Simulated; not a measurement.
## Al_Mg in MgAl2C2 (P-3m1): charge-transition levels and formation energies

Aim: at which Fermi levels does Al_Mg in MgAl2C2 (P-3m1) change its charge? The model is a cell of 90 host atoms with 1 Mg taken out and 1 Al put in.

Program: an electronic-structure code. Level of theory: place-levels on r2SCAN runs: charge-transition levels and formation energies with image-charge correction and potential alignment at the atomic sites. Results are calculated unless marked as measured.

## 1. The structure

The cell holds 90 atoms: 17 Mg, 37 Al and 36 C. Cell: a = 10.118 Å, b = 10.118 Å, c = 11.569 Å, α = 90.0°, β = 90.0°, γ = 120.0°. It derives from MgAl2C2 (space group P-3m1). Nearest the centre at fractional (0.667, 0.667, 0.500): Al86 at 0.00 Å, C79 at 2.50 Å, C55 at 2.50 Å, C45 at 2.50 Å, C49 at 2.50 Å, C85 at 2.50 Å, C89 at 2.50 Å, Al73 at 2.81 Å.

As a file:

```xyz
90
Lattice="10.1182 0.0000 0.0000 -5.0591 8.7626 0.0000 0.0000 0.0000 11.5686" Properties=species:S:1:pos:R:3 pbc="T T T"
Mg    0.0000    0.0000    0.0000
Al    1.6864    0.9736    2.0278
Al    0.0000    1.9472    3.7566
C     0.0000    1.9472    1.5638
C     1.6864    0.9736    4.2205
Mg    0.0000    0.0000    5.7843
Al    1.6864    0.9736    7.8121
Al    0.0000    1.9472    9.5409
C     0.0000    1.9472    7.3482
C     1.6864    0.9736   10.0048
Mg   -1.6864    2.9209    0.0000
Al    0.0000    3.8945    2.0278
Al   -1.6864    4.8681    3.7566
C    -1.6864    4.8681    1.5638
C     0.0000    3.8945    4.2205
Mg   -1.6864    2.9209    5.7843
Al    0.0000    3.8945    7.8121
Al   -1.6864    4.8681    9.5409
C    -1.6864    4.8681    7.3482
C     0.0000    3.8945   10.0048
Mg   -3.3727    5.8417    0.0000
Al   -1.6864    6.8154    2.0278
Al   -3.3727    7.7890    3.7566
C    -3.3727    7.7890    1.5638
C    -1.6864    6.8154    4.2205
Mg   -3.3727    5.8417    5.7843
Al   -1.6864    6.8154    7.8121
Al   -3.3727    7.7890    9.5409
C    -3.3727    7.7890    7.3482
C    -1.6864    6.8154   10.0048
Mg    3.3727    0.0000    0.0000
Al    5.0591    0.9736    2.0278
Al    3.3727    1.9472    3.7566
C     3.3727    1.9472    1.5638
C     5.0591    0.9736    4.2205
Mg    3.3727    0.0000    5.7843
Al    5.0591    0.9736    7.8121
Al    3.3727    1.9472    9.5409
C     3.3727    1.9472    7.3482
C     5.0591    0.9736   10.0048
Mg    1.6864    2.9209    0.0000
Al    3.3727    3.8945    2.0278
Al    1.6864    4.8681    3.7566
C     1.6864    4.8681    1.5638
C     3.3727    3.8945    4.2205
Mg    1.6864    2.9209    5.7843
Al    3.3727    3.8945    7.8121
Al    1.6864    4.8681    9.5409
C     1.6864    4.8681    7.3482
C     3.3727    3.8945   10.0048
Mg    0.0000    5.8417    0.0000
Al    1.6864    6.8154    2.0278
Al    0.0000    7.7890    3.7566
C     0.0000    7.7890    1.5638
C     1.6864    6.8154    4.2205
Mg    0.0000    5.8417    5.7843
Al    1.6864    6.8154    7.8121
Al    0.0000    7.7890    9.5409
C     0.0000    7.7890    7.3482
C     1.6864    6.8154   10.0048
Mg    6.7455    0.0000    0.0000
Al    8.4318    0.9736    2.0278
Al    6.7455    1.9472    3.7566
C     6.7455    1.9472    1.5638
C     8.4318    0.9736    4.2205
Mg    6.7455    0.0000    5.7843
Al    8.4318    0.9736    7.8121
Al    6.7455    1.9472    9.5409
C     6.7455    1.9472    7.3482
C     8.4318    0.9736   10.0048
Mg    5.0591    2.9209    0.0000
Al    6.7455    3.8945    2.0278
Al    5.0591    4.8681    3.7566
C     5.0591    4.8681    1.5638
C     6.7455    3.8945    4.2205
Mg    5.0591    2.9209    5.7843
Al    6.7455    3.8945    7.8121
Al    5.0591    4.8681    9.5409
C     5.0591    4.8681    7.3482
C     6.7455    3.8945   10.0048
Mg    3.3727    5.8417    0.0000
Al    5.0591    6.8154    2.0278
Al    3.3727    7.7890    3.7566
C     3.3727    7.7890    1.5638
C     5.0591    6.8154    4.2205
Al    3.3727    5.8417    5.7843
Al    5.0591    6.8154    7.8121
Al    3.3727    7.7890    9.5409
C     3.3727    7.7890    7.3482
C     5.0591    6.8154   10.0048
```

The host's dielectric constants go in as inputs: (7.68, 7.68, 8.94) for the electrons alone, (16.33, 16.33, 31.71) with the ions, computed on the host (DFPT, PBEsol).

The cell's shortest repeat is 10.1 Å.

## 2. The runs of each charge state

A transition level is the Fermi level at which two charge states cost the same, so each charge needs its own total energy, at its own relaxed structure.

Random displacements of about 0.08 Å break the site symmetry at the start, so that the relaxation can reach a distorted minimum if there is one. Forces are taken at one point at (¼, ¼, ¼). The cell holds 1 electron fewer than the neutral one, with a uniform background that keeps it neutral on the whole.

One of the inputs; charge, spin and start change from state to state.

qp1.relax/input.yaml

```yaml
crystal:
  lattice:
    - [3.37272626, 0.0, 0.0]
    - [-1.68636313, 2.92086662, 0.0]
    - [0.0, 0.0, 5.78431583]
  atoms:
    - { symbol: Mg, position: [0.0, 0.0, 0.0] }
    - { symbol: Al, position: [0.66666667, 0.33333333, 0.35056139] }
    - { symbol: Al, position: [0.33333333, 0.66666667, 0.64943861] }
    - { symbol: C, position: [0.33333333, 0.66666667, 0.27036] }
    - { symbol: C, position: [0.66666667, 0.33333333, 0.72964] }
  supercell: [3, 3, 2]
  defects: [{ substitution: { at: 85, symbol: Al } }]
total_charge: 1
basis:
  ecutwfc: 500
  xc_grid: 2
hamiltonian:
  xc: r2scan
kpoints:
  mp_grid: { grid: [1, 1, 1], shift: [0.25, 0.25, 0.25] }
scf:
  occupations: { method: fixed }
  max_iter: 100
output:
  forces: true
  charged_corrections:
    epsilon: [7.68, 7.68, 8.94]
    static_epsilon: [16.33, 16.33, 31.71]
relax:
  f_tol: 0.02
  max_steps: 80
  random_displacement: { amplitude: 0.08, seed: 1963 }
checkpoint:
  write: "../qp1.relax.run"
  compress: false
  write_wavefunctions: true
  write_every: 100000
```

Launch:

```sh
$ dft run input.yaml --threads 4 --pin off --max-ram 6594MiB --backend cpu --events-out ev --progress --plain --runs-dir out
```

The run of this state that the levels use, under r2SCAN:

qp1.point/input.yaml

```yaml
crystal:
  checkpoint: "../qp1.relax.run"
  host: checkpoint
total_charge: 1
basis:
  ecutwfc: 500
  xc_grid: 2
hamiltonian:
  xc: r2scan
kpoints:
  mp_grid: { grid: [1, 1, 1], shift: [0.25, 0.25, 0.25] }
scf:
  occupations: { method: fixed }
  max_iter: 100
output:
  forces: true
  eigenvalues: true
  charged_corrections:
    epsilon: [7.68, 7.68, 8.94]
    static_epsilon: [16.33, 16.33, 31.71]
    defect_position: [0.666667, 0.666667, 0.5]
  eigenstates: { localisation: true }
  populations: true
  band_densities: [{ bands: [v1, v1] }, { bands: [c1, c1] }]
  write_density: true
  write_potential: true
  volumetric_format: npy
checkpoint:
  read: "../qp1.relax.run"
  write: "../qp1.point.run"
  compress: false
  write_wavefunctions: false
  write_every: 100000
```

Relaxations under r2SCAN at one point at (¼, ¼, ¼); times on 4 threads of Arm Neoverse V2, shared host:

```csv
charge,moment (μB),occupations,outcome,steps,largest displacement against the far atoms (Å),time
0,1,fixed,converged,9,0.09,8.9 min
+1,0,fixed,converged,6,0.09,2.7 min
```

Single points under r2SCAN at one point at (¼, ¼, ¼); times on 4 threads of Arm Neoverse V2, shared host:

```csv
charge,moment (μB),occupations,outcome,time
0,1,fixed,converged,67 s
+1,0,fixed,converged,27 s
```

Distances (Å) from Al86 to the nearest atoms after relaxation with r2SCAN:

```csv
charge,moment (μB),1.,2.,3.,4.,5.,6.
0,1,C 2.40,C 2.42,C 2.42,C 2.42,C 2.44,C 2.44
+1,0,C 2.41,C 2.41,C 2.42,C 2.42,C 2.43,C 2.43
```

## 3. Placing the levels, r2SCAN

A charged cell interacts with its images and the background, and its potential has another zero than the host's. place-levels removes the first by a point-charge model, screened by the static dielectric constant since the ions have relaxed around the charge, and the second by comparing potentials at atoms far from the defect.

The host is a run of the defect-free crystal in the same cutoffs, grids and k-points, so that basis and sampling errors cancel in part in the differences. The host is run in a cell of 5 atoms on a matching mesh. Its band edges are searched through the zone by a band path, so the gap is smaller than, or equal to, that on the mesh. Chemical potentials are energies per atom of Mg (hcp) and Al (fcc), run with the same functional and cutoff.

levels.point.yaml

```yaml
host:
  run: host.point.run
states: [q0_M1.point.run, qp1.point.run]
geometry_from:
  q0_M1.point.run: q0_M1.relax.run
  qp1.point.run: qp1.relax.run
  host.point.run: host.relax.run
chemical_potentials:
  Mg:
    energy: -1926.408907
    dataset: "<sha256 of the dataset>"
  Al:
    energy: -540.416008
    dataset: <sha256 of the dataset>
```

Launch:

```sh
$ dft place-levels levels.point.yaml -- --threads 4 --pin off --max-ram 6594MiB
```

Numbers of over 12 decimals in the logs are rounded to 6 here.

Log:

```text
(+1/0) 2.173 eV above the valence edge (+2.276 eV without the band-filling correction), in the conduction band
formation energy of charge +1: +0.338 eV with the Fermi level at the valence edge
formation energy of charge 0: +2.511 eV with the Fermi level at the valence edge
  edges by r2scan, gap 2.130 eV; the host is sampled to repeats of 15.37 Å
  the defect's cells are sampled to repeats of 15.37 Å, like sampling
  charge +1: -61831.5828 eV with its correction of +0.086 eV, at epsilon [16.33, 16.33, 31.71], aligned at sites: -0.0142 eV, mean over 47 atomic sites at or beyond 5.06 Å from the defect at [0.6667, 0.6667, 0.5000], with +0.000000 for the charge's moments [...]
  charge 0: +0.000 eV for its dipole among its images, +0.000 omitted
  of states[1] (qp1.point.run): how wide its charge is, is not read beside other atoms or cores, and a band state would take no correction. [...]
  of states[0] (q0_M1.point.run): a band-filling correction moves a carrier to the host's band edge, which changes its energy by -0.104 eV; its displacements don't fall off away from the defect: farther atoms stand 0.018 Å off the host's places. [...]
```

Elapsed: 0.15 s, on 4 threads of Arm Neoverse V2, shared host.

Levels between the charges placed, in eV above the valence top:

```csv
,gap (eV),(+1/0)
r2SCAN,2.13,2.17
```

Corrections by state:

```csv
charge,moment (μB),image terms and alignment (eV),band filling (eV),ε used,"over the lowest of its charge, as the program ranks them, band filling apart (eV)"
+1,0.0,0.086,-,"principal values (16.33, 16.33, 31.71)",0.000
0,1.0,0.000,-0.104,-,0.000
```

From the program's caveats on the states, each cut to its opening words:

- charge +1: how wide its charge is, is not read beside other atoms or cores, and a band state would take no correction
- charge +1: its displacements don't fall off away from the defect: farther atoms stand 0.02 Å off the host's places
- charge 0 (1 μB): a band-filling correction moves a carrier to the host's band edge, which changes its energy by -0.104 eV
- charge 0 (1 μB): its displacements don't fall off away from the defect: farther atoms stand 0.018 Å off the host's places
- charge 0 (1 μB): flagged: stability check not made

Formation energies (eV), elemental references (Δμ(Mg) = 0.00 eV, Δμ(Al) = 0.00 eV):

```csv
charge,Fermi level at the valence top,at the conduction bottom
+1,0.34,2.47
0,2.51,2.51
```

## 4. Summary of results

- gap of the host: 2.13 eV (r2SCAN)
- level (plus 1/0): 2.17 eV above the valence top, past the conduction bottom (2.28 eV above the valence top without the band-filling term)
- lowest of the charges placed, just above the valence top (0.02 eV): +1
- lowest of the charges placed, just below the conduction bottom (0.02 eV): +1
- lowest formation energy at mid-gap of the charges run, elemental references: 1.40 eV

**Reading.** Of the charges placed (0 and +1), +1 is the lowest from 0.02 eV above the valence top to 0.02 eV below the conduction bottom, a gap of 2.13 eV. Charges above +1 and below 0 were not placed, so these runs say nothing of levels that involve them. States placed: +1 at 0 μB; 0 at 1 μB. Other spin states or structures, where not listed, weren't placed. The program finds carriers beyond a band edge of the host and adds a band-filling term at charge 0 (-0.10 eV); steps to such a charge show no bound level, and a defect level inside a band would be read the same way. Limits: one k-point off the zone centre stands for the whole zone; r2SCAN makes the gap too small and tends to spread out bound carriers.

[Logs are printed without paths, hosts, clocks, repeated set-up lines and the standing remarks that a program may print on its own settings, such as how far it seeks lower states.]

[Hosts, paths, dates, database ids (printed as entryN), source tags and the programs' standing remarks are cut or masked in the printed files.]

[Where a table of states has a column of steps, it counts the stored structures, which are thinned; the runs took as many ionic steps or more.]

[A defect's name tells the site on which it was built; relaxed atoms can leave that site.]

[For some hosts the program warned that the k-mesh of the response run may be too coarse for force constants and the static dielectric constant; such warnings are not shown here.]
